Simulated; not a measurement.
**The (211) face of fcc Pb (16-atom slab): surface electronic structure**

Aim: the bands that angle-resolved photoemission would see on the (211) face of fcc Pb (16-atom slab), and the vacuum level. Spin–orbit coupling is left out of the bands unless a step names it.

Method: DFT, PBEsol, plane-wave PAW, default files, scalar-relativistic.

## (1) The structure

It takes space group Fm-3m (No. 225, cubic). Conventional cell: a = 4.950 Å, b = 4.950 Å, c = 4.950 Å, α = 90.00°, β = 90.00°, γ = 90.00°. Pb has 12 Pb at 3.50 Å nearest.

## (2) The crystal that the slab is cut from

The crystal itself, as given and without relaxation, is the reference for what the surface changes.

The input, input.yaml:

```yaml
crystal:
  lattice:
    - [0.0, 2.47502, 2.47502]
    - [2.47502, 0.0, 2.47502]
    - [2.47502, 2.47502, 0.0]
  atoms:
    - { symbol: Pb, position: [0.0, 0.0, 0.0] }
kpoints:
  mp_grid: { grid: [8, 8, 8] }
scf:
  occupations: { method: fermi_dirac, width: 0.05 }
  n_extra_bands: 4
hamiltonian:
  xc: pbesol
  pseudopotentials: { kind: paw }
output:
  forces: true
  stress: true
```

On the command line:

```bash
dft run input.yaml --threads 4 --pin off --max-ram 12288MiB --backend cpu --events-out ev --progress --plain --runs-dir out
```

Numbers of over 12 decimals in the logs are rounded to 6 here.

Log:

```text
scf.n_extra_bands = 4 over 7 filled bands (N_el = 14.0): the run solves 11 bands
Engine: dft, aarch64-unknown-linux-gnu
Pseudopotentials: kind: paw
Pseudopotential: Pb, paw, valence charge 14, recommended cutoff 420 eV (normal), Pb.paw
Functional definition: PBEsol
  exchange = pbesol_x
  correlation = pbesol_c
Crystal: 1 atoms, lattice volume = 30.323 Å³
Basis set: ecut = 420 eV, 609 PW (Γ), exchange–correlation on 48×48×48 points (8 copies of the dense FFT grid, shifted against one another)
Bands: 11, of which v1, the nominal top of the filled ones, is band 7 counted from 1 (6 counted from 0)
Symmetry: 48 space group operations
Space group: Fm-3m (ITA 225), of the structure as read, at distance tolerance 3.1e-5 Å
k-points: 29 of 512
Non-local potential: Pb, projectors of the file, l = 0: 2, l = 1: 2, l = 2: 2, l = 3: 2
PAW form: soft (Blöchl's): semilocal exchange-correlation on the pseudo side does not see the compensation charge
PAW frozen core: Pb, regenerated for the run's functional, and the local potential with it (the file was generated under x = pbe(κ = 0.804, μ = 0.219515), c = pbe(β = 0.066725))
PAW one-centre angular grid: Pb, 590 points (default); XC on 64 Gauss nodes
Initial density: superposition of atomic densities (neutral atoms: chi_scale 0, normalization atom), corrected by the library's trained network
Initial wavefunctions: pseudopotential atomic-orbital guess
Functional: x = pbesol(κ = 0.804, μ = 0.123457), c = pbesol(β = 0.046)
SCF iter   1: F=—  HF=-11754.960522 eV  |F-HF|=—  |Δ(HF+E_count)|=         —  Δρ=2.16e-3  dr2=9.14e-4  ethr=1.77e-3  ⟨swp⟩=5.9  Hψ=2116  notcnv=0
preconditioner: auto → none  [insulator: Δε(μ)=0.269 eV  Ē_g=19.864 eV  σ=0.050 eV  W_gap=0.87  n_scr=8 (ndim 8)  ℏωp=25.2 eV  f_vac=0.000  D(μ)=0.25/eV (n_scr^D=0)  ε∞_Penn≈2.6]
SCF iter   2: F=—  HF=-11754.959796 eV  |F-HF|=—  |Δ(HF+E_count)|=   7.26e-4  Δρ=7.25e-4  dr2=8.30e-5  ethr=6.53e-6  ⟨swp⟩=2.9  Hψ=781  notcnv=0  defer=2
SCF iter   3: F=—  HF=-11754.959800 eV  |F-HF|=—  |Δ(HF+E_count)|=   3.40e-6  Δρ=8.02e-5  dr2=1.89e-6  ethr=5.93e-7  ⟨swp⟩=2.3  Hψ=513  notcnv=0  defer=2
SCF iter   4: F=—  HF=-11754.959801 eV  |F-HF|=—  |Δ(HF+E_count)|=   1.05e-6  Δρ=9.04e-5  dr2=2.22e-6  ethr=1.35e-8  ⟨swp⟩=2.0  Hψ=512  notcnv=0  defer=2
iter 5 did not close the SCF: its close was put off for the readings that it lacked (scf_convergence_deferred on its scf_iter line)
SCF iter   5: F=-11754.959799 eV  HF=-11754.959799 eV  |F-HF|=1.61e-8  |Δ(HF+E_count)|=   1.23e-6  Δρ=6.86e-6  dr2=1.29e-8  ethr=1.35e-8  ⟨swp⟩=2.0  Hψ=494  notcnv=0  defer=2
SCF iter   6: F=-11754.959799 eV  HF=-11754.959799 eV  |F-HF|=2.33e-10  |Δ(HF+E_count)|=   6.30e-9  Δρ=1.02e-6  dr2=1.75e-10  ethr=9.21e-11  ⟨swp⟩=2.1  Hψ=1013  notcnv=0
SCF 1 converged in 6 iterations: F = -11754.959799 eV  dr2 = 1.75e-10
  greatest PAW one-centre occupation: 0.978 electrons in one spin orbital (limit 2), on the Pb atom at site 0 (counted from 0), in its partial waves of l = 2
SCF converged after 6 iterations
Free energy (F): -11754.959799 eV
Harris-Foulkes:  -11754.959799 eV  (|F-HF|=2.33e-10)
Internal energy: -11754.957236 eV  (E = F + TS)
E sigma→0 (E₀):  -11754.958518 eV
Entropy (-TS):   -0.002563 eV (-2.563 meV/atom)
Fermi energy:    10.741514 eV
--- Per-component energies (eV) ---
  E_band       = -38.476562
  E_kinetic    = 289.125545
  E_local      = -1016.940191  (includes V_loc(G=0)·N_el)
  E_nonlocal   = 351.599630
  E_hartree    = 402.891334
  E_xc         = -219.165835
  E_vxc        = -132.937087  (∫ρ·V_xc dr)
  E_paw        = -10255.470130  (= ΣΔE_a)
  E_vpaw       = -335.107646  (= ΣTr[D̂ρ^β])
  E_aug_tail   = 0.000049  (compensation charges beyond the density's cutoff)
  E_ewald      = -1307.059754
  E_core_change = 0.062117  (= ΣΔE_core)
  E_smearing   = -0.002563  (= −TS)
  E_closure    = -0.000000  (closes the sum)
  Σ components = -11754.959799   (vs F -11754.959799, Δ=0.00e0)
--- Forces (eV/Å), atoms counted from 1 ---
  atom   1  Pb    -0.00000000    -0.00000000     0.00000000
  max |Σ_I F_I| component: 1.40e-31 eV/Å
--- Stress (GPa, compression-positive) ---
       -0.274759       0.000000       0.000000
        0.000000      -0.274759       0.000000
       -0.000000       0.000000      -0.274759
  P = ⅓ Tr σ = -0.2748 GPa (-2.748 kbar)
```

The job ended after 0.4 s (4 threads of Arm Neoverse V1, shared host; peak memory 0.27 GiB).

The column dr2 measures how far the density is from self-consistency, as an energy; F and HF (Harris–Foulkes) agree once it is small.

This step gave:

- free energy: -11754.9598 eV
- energy at zero smearing: -11754.9585 eV
- smearing term TS: 0.002563 eV
- Fermi energy: 10.74 eV
- symmetry operations: 48
- pressure: -0.2748 GPa

The run ends at a pressure of -0.27 GPa.

## (3) Relaxation

System of this step: Pb. The cell holds 16 atoms: 16 Pb. Its edges and angles: a = 3.500 Å, b = 11.069 Å, c = 29.156 Å, α = 90.0°, β = 90.0°, γ = 129.2°. It derives from Pb. How the cell was made: stoichiometric; both faces alike. Regions: L1, 1 atom (1 Pb); L2, 1 atom (1 Pb); L3, 1 atom (1 Pb); mid, 4 atoms (4 Pb); rest, 9 atoms (9 Pb). Vacuum lies along c.

Levels and vacuum steps follow bond lengths, so the atoms are relaxed first. 6 atoms are held to stand for the bulk.

The input, input.yaml:

```yaml
crystal:
  lattice:
    - [3.5002068511, 0.0, 0.0]
    - [-7.0004137023, 8.5737207795, 0.0]
    - [0.0, 0.0, 29.156340258]
  atoms:
    - { symbol: Pb, position: [0.041666667, 0.020833333, 0.759914998] }
    - { symbol: Pb, position: [0.875, 0.6875, 0.725259665] }
    - { symbol: Pb, position: [0.708333333, 0.354166667, 0.690604332] }
    - { symbol: Pb, position: [0.541666667, 0.020833333, 0.655948999] }
    - { symbol: Pb, position: [0.375, 0.6875, 0.621293666] }
    - { symbol: Pb, position: [0.208333333, 0.354166667, 0.586638333] }
    - { symbol: Pb, position: [0.041666667, 0.020833333, 0.551983] }
    - { symbol: Pb, position: [0.875, 0.6875, 0.517327667] }
    - { symbol: Pb, position: [0.708333333, 0.354166667, 0.482672333] }
    - { symbol: Pb, position: [0.541666667, 0.020833333, 0.448017] }
    - { symbol: Pb, position: [0.375, 0.6875, 0.413361667] }
    - { symbol: Pb, position: [0.208333333, 0.354166667, 0.378706334] }
    - { symbol: Pb, position: [0.041666667, 0.020833333, 0.344051001] }
    - { symbol: Pb, position: [0.875, 0.6875, 0.309395668] }
    - { symbol: Pb, position: [0.708333333, 0.354166667, 0.274740335] }
    - { symbol: Pb, position: [0.541666667, 0.020833333, 0.240085002] }
kpoints:
  mp_grid: { grid: [12, 12, 1] }
scf:
  occupations: { method: fermi_dirac, width: 0.05 }
  n_extra_bands: 13
hamiltonian:
  xc: pbesol
  pseudopotentials: { kind: paw }
output:
  forces: true
  write_potential: true
  volumetric_format: []
relax:
  f_tol: 0.03
  max_steps: 45
  constraints: [{ sites: [5, 6, 7, 8, 9, 10] }]
```

Log:

```text
[...]
Crystal: 16 atoms, lattice volume = 874.976 Å³
Basis set: ecut = 420 eV, 17119 PW (Γ), exchange–correlation on 48×150×400 points (8 copies of the dense FFT grid, shifted against one another)
Bands: 125, of which v1, the nominal top of the filled ones, is band 112 counted from 1 (111 counted from 0)
Symmetry: 4 space group operations
[...]
k-points: 49 of 144
[...]
SCF iter   1: F=—  HF=-188077.375661 eV  |F-HF|=—  |Δ(HF+E_count)|=         —  Δρ=1.73e-3  dr2=2.03e-1  ethr=1.77e-3  ⟨swp⟩=6.6  Hψ=23908  notcnv=0  defer=2
[...]
SCF iter   6: F=-188077.362580 eV  HF=-188077.362580 eV  |F-HF|=5.02e-8  |Δ(HF+E_count)|=   4.44e-7  Δρ=3.01e-6  dr2=1.15e-7  ethr=1.50e-9  ⟨swp⟩=9.9  Hψ=56897  notcnv=0
SCF 1 converged in 6 iterations: F = -188077.362580 eV  dr2 = 1.15e-7
[...]
relax step   1: F+E_penalty+E_count = -188077.36258031 eV  Δ(F+E_penalty+E_count) = +0.000e0 eV  max|allowed force component| = 5.501e-1 eV/Å  Δτ_max = 0.0000 Å  (6 SCF iters, dr2 threshold 2.25e-5 eV, accepted)
[...]
iter 1 solved again at ethr=1.38e-5 eV; its pass at ethr=3.10e-3 eV (dr2=3.10e-2 eV) is discarded
[...]
SCF iter   5: F=-188077.548482 eV  HF=-188077.548485 eV  |F-HF|=3.39e-6  |Δ(HF+E_count)|=   5.12e-6  Δρ=1.55e-5  dr2=4.73e-6  ethr=8.44e-9  ⟨swp⟩=13.1  Hψ=67398  notcnv=0
SCF 2 converged in 5 iterations: F = -188077.548482 eV  dr2 = 4.73e-6
[...]
relax step   2: F+E_penalty+E_count = -188077.54848170 eV  Δ(F+E_penalty+E_count) = -1.859e-1 eV  max|allowed force component| = 1.549e-1 eV/Å  Δτ_max = 0.1963 Å  (5 SCF iters, dr2 threshold 1.89e-5 eV, accepted)
SCF iter   1: F=—  HF=-188077.567629 eV  |F-HF|=—  |Δ(HF+E_count)|=         —  Δρ=9.24e-4  dr2=9.06e-3  ethr=5.97e-5  ⟨swp⟩=5.9  Hψ=18319  notcnv=0  defer=95
[...]
SCF iter   6: F=-188077.566062 eV  HF=-188077.566062 eV  |F-HF|=6.08e-8  |Δ(HF+E_count)|=   1.04e-6  Δρ=2.82e-6  dr2=1.13e-7  ethr=6.70e-10  ⟨swp⟩=12.3  Hψ=63718  notcnv=0
SCF 3 converged in 6 iterations: F = -188077.566062 eV  dr2 = 1.13e-7
  Residual-converged pass: ⟨swp⟩=1.0  Hψ=6322  notcnv=0  max |occ|·‖R‖ = 7.1e-9 eV (tolerance 1.0e-8 eV)  dr2=1.13e-7  dr2_onsite=8.04e-9  max |Δocc| = 4.9e-11
relax step   3: F+E_penalty+E_count = -188077.56606203 eV  Δ(F+E_penalty+E_count) = -1.758e-2 eV  max|allowed force component| = 4.766e-2 eV/Å  Δτ_max = 0.1158 Å  (6 SCF iters, dr2 threshold 1.50e-6 eV, accepted)
SCF iter   1: F=—  HF=-188077.567522 eV  |F-HF|=—  |Δ(HF+E_count)|=         —  Δρ=1.30e-4  dr2=4.86e-4  ethr=1.03e-6  ⟨swp⟩=3.7  Hψ=15678  notcnv=0  defer=111
[...]
SCF iter   5: F=-188077.567184 eV  HF=-188077.567184 eV  |F-HF|=7.71e-9  |Δ(HF+E_count)|=   7.24e-8  Δρ=1.09e-6  dr2=1.57e-8  ethr=4.46e-11  ⟨swp⟩=10.5  Hψ=52004  notcnv=0
SCF 4 converged in 5 iterations: F = -188077.567184 eV  dr2 = 1.57e-8
relax step   4: F+E_penalty+E_count = -188077.56718371 eV  Δ(F+E_penalty+E_count) = -1.122e-3 eV  max|allowed force component| = 8.171e-3 eV/Å  Δτ_max = 0.0158 Å  (5 SCF iters, accepted)
NSCF: frozen V_eff on 49 k-points
the band table was solved once a step of the walk had ended and its energy, with any forces and stress, was formed, with the checks that follow a solve (26639 applications of the Hamiltonian). They found nothing against the state; the energy, forces and stress were not computed again (output.eigenvalues in the input reference)
WARN: The output density's exchange-correlation potential varies sharply where the density is thin. Do not read a vacuum level from v_tot or v_xc, or from such a field of the output density. On a cell that repeats whose density bears no net charge and no dipole along the vacuum's axis use v_es (v_loc + v_h of the components); under efield.dipole_correction with no amplitude use v_es + v_field, which holds any externa [...]
SCF converged after 5 iterations
Free energy (F): -188077.567184 eV
[...]
Internal energy: -188077.498530 eV  (E = F + TS)
E sigma→0 (E₀):  -188077.532857 eV
Entropy (-TS):   -0.068653 eV (-4.291 meV/atom)
Fermi energy:    4.287095 eV
[...]
--- Forces (eV/Å), atoms counted from 1 ---
  atom   1  Pb     0.00000000    -0.00528216     0.00173210
  atom   2  Pb    -0.00000000     0.00199741     0.00061691
  atom   3  Pb     0.00000000    -0.00817088     0.00097321
  atom   4  Pb    -0.00000000     0.00348093     0.00041341
  atom   5  Pb     0.00000000    -0.00101019    -0.00261467
  atom   6  Pb     0.00000000    -0.02007333     0.13749415
  atom   7  Pb     0.00000000    -0.06686455    -0.08270238
  atom   8  Pb    -0.00000000     0.04836456     0.05944776
  atom   9  Pb     0.00000000    -0.04836456    -0.05944776
  atom  10  Pb    -0.00000000     0.06686455     0.08270238
  atom  11  Pb    -0.00000000     0.02007333    -0.13749415
  atom  12  Pb    -0.00000000     0.00101019     0.00261467
  atom  13  Pb     0.00000000    -0.00348093    -0.00041341
  atom  14  Pb    -0.00000000     0.00817088    -0.00097321
  atom  15  Pb     0.00000000    -0.00199741    -0.00061691
  atom  16  Pb    -0.00000000     0.00528216    -0.00173210
  max |Σ_I F_I| component: 8.89e-18 eV/Å
--- Band table (eV; the first three rows and the last of 49) ---
  k-point 0: bands = [... 108 lower, 3.8347, 4.6492, 4.7793, 5.3147, 5.8020, 5.9223, 6.0608, 6.1272, ... 9 higher]
  k-point 1: bands = [... 108 lower, 3.8287, 4.5418, 4.8219, 5.3527, 5.6576, 5.8283, 6.0758, 6.2910, ... 9 higher]
  k-point 2: bands = [... 108 lower, 4.3533, 4.5799, 4.7576, 5.2324, 5.4847, 5.8417, 6.1465, 6.4403, ... 9 higher]
  k-point 48: bands = [... 108 lower, 2.7092, 2.7092, 2.7979, 2.7979, 3.3973, 3.3973, 4.0074, 4.0074, ... 9 higher]
--- Relaxed structure (4 steps of the walk, 4 accepted, 0 SCFs on fresh bases) ---
  F+E_penalty+E_count = -188077.56718371 eV   max|allowed force component| = 8.171e-3 eV/Å
  atoms:
    - { symbol: Pb, position: [0.018413, 0.00920658, 0.750184] }
    - { symbol: Pb, position: [0.886103, 0.693051, 0.721069] }
    - { symbol: Pb, position: [0.702524, 0.351262, 0.689107] }
    - { symbol: Pb, position: [0.543780, 0.021890, 0.654107] }
    - { symbol: Pb, position: [0.375403, 0.687701, 0.621384] }
    - { symbol: Pb, position: [0.208333, 0.354167, 0.586638] }
    - { symbol: Pb, position: [0.041667, 0.020833, 0.551983] }
    - { symbol: Pb, position: [0.875000, 0.687500, 0.517327667] }
    - { symbol: Pb, position: [0.708333, 0.354167, 0.482672] }
    - { symbol: Pb, position: [0.541667, 0.020833, 0.448017] }
    - { symbol: Pb, position: [0.375000, 0.687500, 0.413362] }
    - { symbol: Pb, position: [0.207930, 0.353965, 0.378616] }
    - { symbol: Pb, position: [0.039553, 0.019777, 0.345893] }
    - { symbol: Pb, position: [0.880809, 0.690405, 0.310893] }
    - { symbol: Pb, position: [0.697231, 0.348615, 0.278931] }
    - { symbol: Pb, position: [0.564920, 0.032460, 0.249816] }
```

Wall time 6.9 min (4 threads); peak memory 4.8 GiB.

The steps of the relaxation:

| step | energy less that of the first step (eV) | largest force component (eV/Å) |
| --- | --- | --- |
| 1 | 0.0000 | 0.5501 |
| 2 | -0.1859 | 0.1549 |
| 3 | -0.2035 | 0.0477 |
| 4 | -0.2046 | 0.0082 |

The run keeps the 4 symmetry operations that it works with, so distortions that break them were not tested.

The atoms that moved most (Å):

| atom | dx | dy | dz | length |
| --- | --- | --- | --- | --- |
| Pb16 | 0.000 | 0.100 | 0.284 | 0.301 |
| Pb1 | 0.000 | -0.100 | -0.284 | 0.301 |
| Pb15 | 0.000 | -0.048 | 0.122 | 0.131 |
| Pb2 | 0.000 | 0.048 | -0.122 | 0.131 |
| Pb4 | 0.000 | 0.009 | -0.054 | 0.054 |
| Pb13 | 0.000 | -0.009 | 0.054 | 0.054 |
| Pb3 | 0.000 | -0.025 | -0.044 | 0.050 |
| Pb14 | 0.000 | 0.025 | 0.044 | 0.050 |

Numbers from this step:

```yaml
free_energy: -188077.5672 eV
energy_at_zero_smearing: -188077.5329 eV
smearing_term_ts: 0.06865 eV
fermi_energy: 4.287 eV
symmetry_operations: 4
work_function_upper_face: 3.836 eV
work_function_lower_face: 3.836 eV
```

The relaxation ends 13 meV an atom lower, with a largest force component of 0.0082 eV/Å on the free atoms.

[end of part 1 of 3]

[Logs are printed without paths, hosts, clocks, repeated set-up lines and the standing remarks that a program may print on its own settings, such as how far it seeks lower states.]

[Hosts, paths, dates, database ids (printed as entryN), source tags and the programs' standing remarks are cut or masked in the printed files.]

[Maps of the electrostatic potential energy from the program leave out the sawtooth potential of an applied field or a dipole correction, so their vacuum need not be flat; work functions include it.]
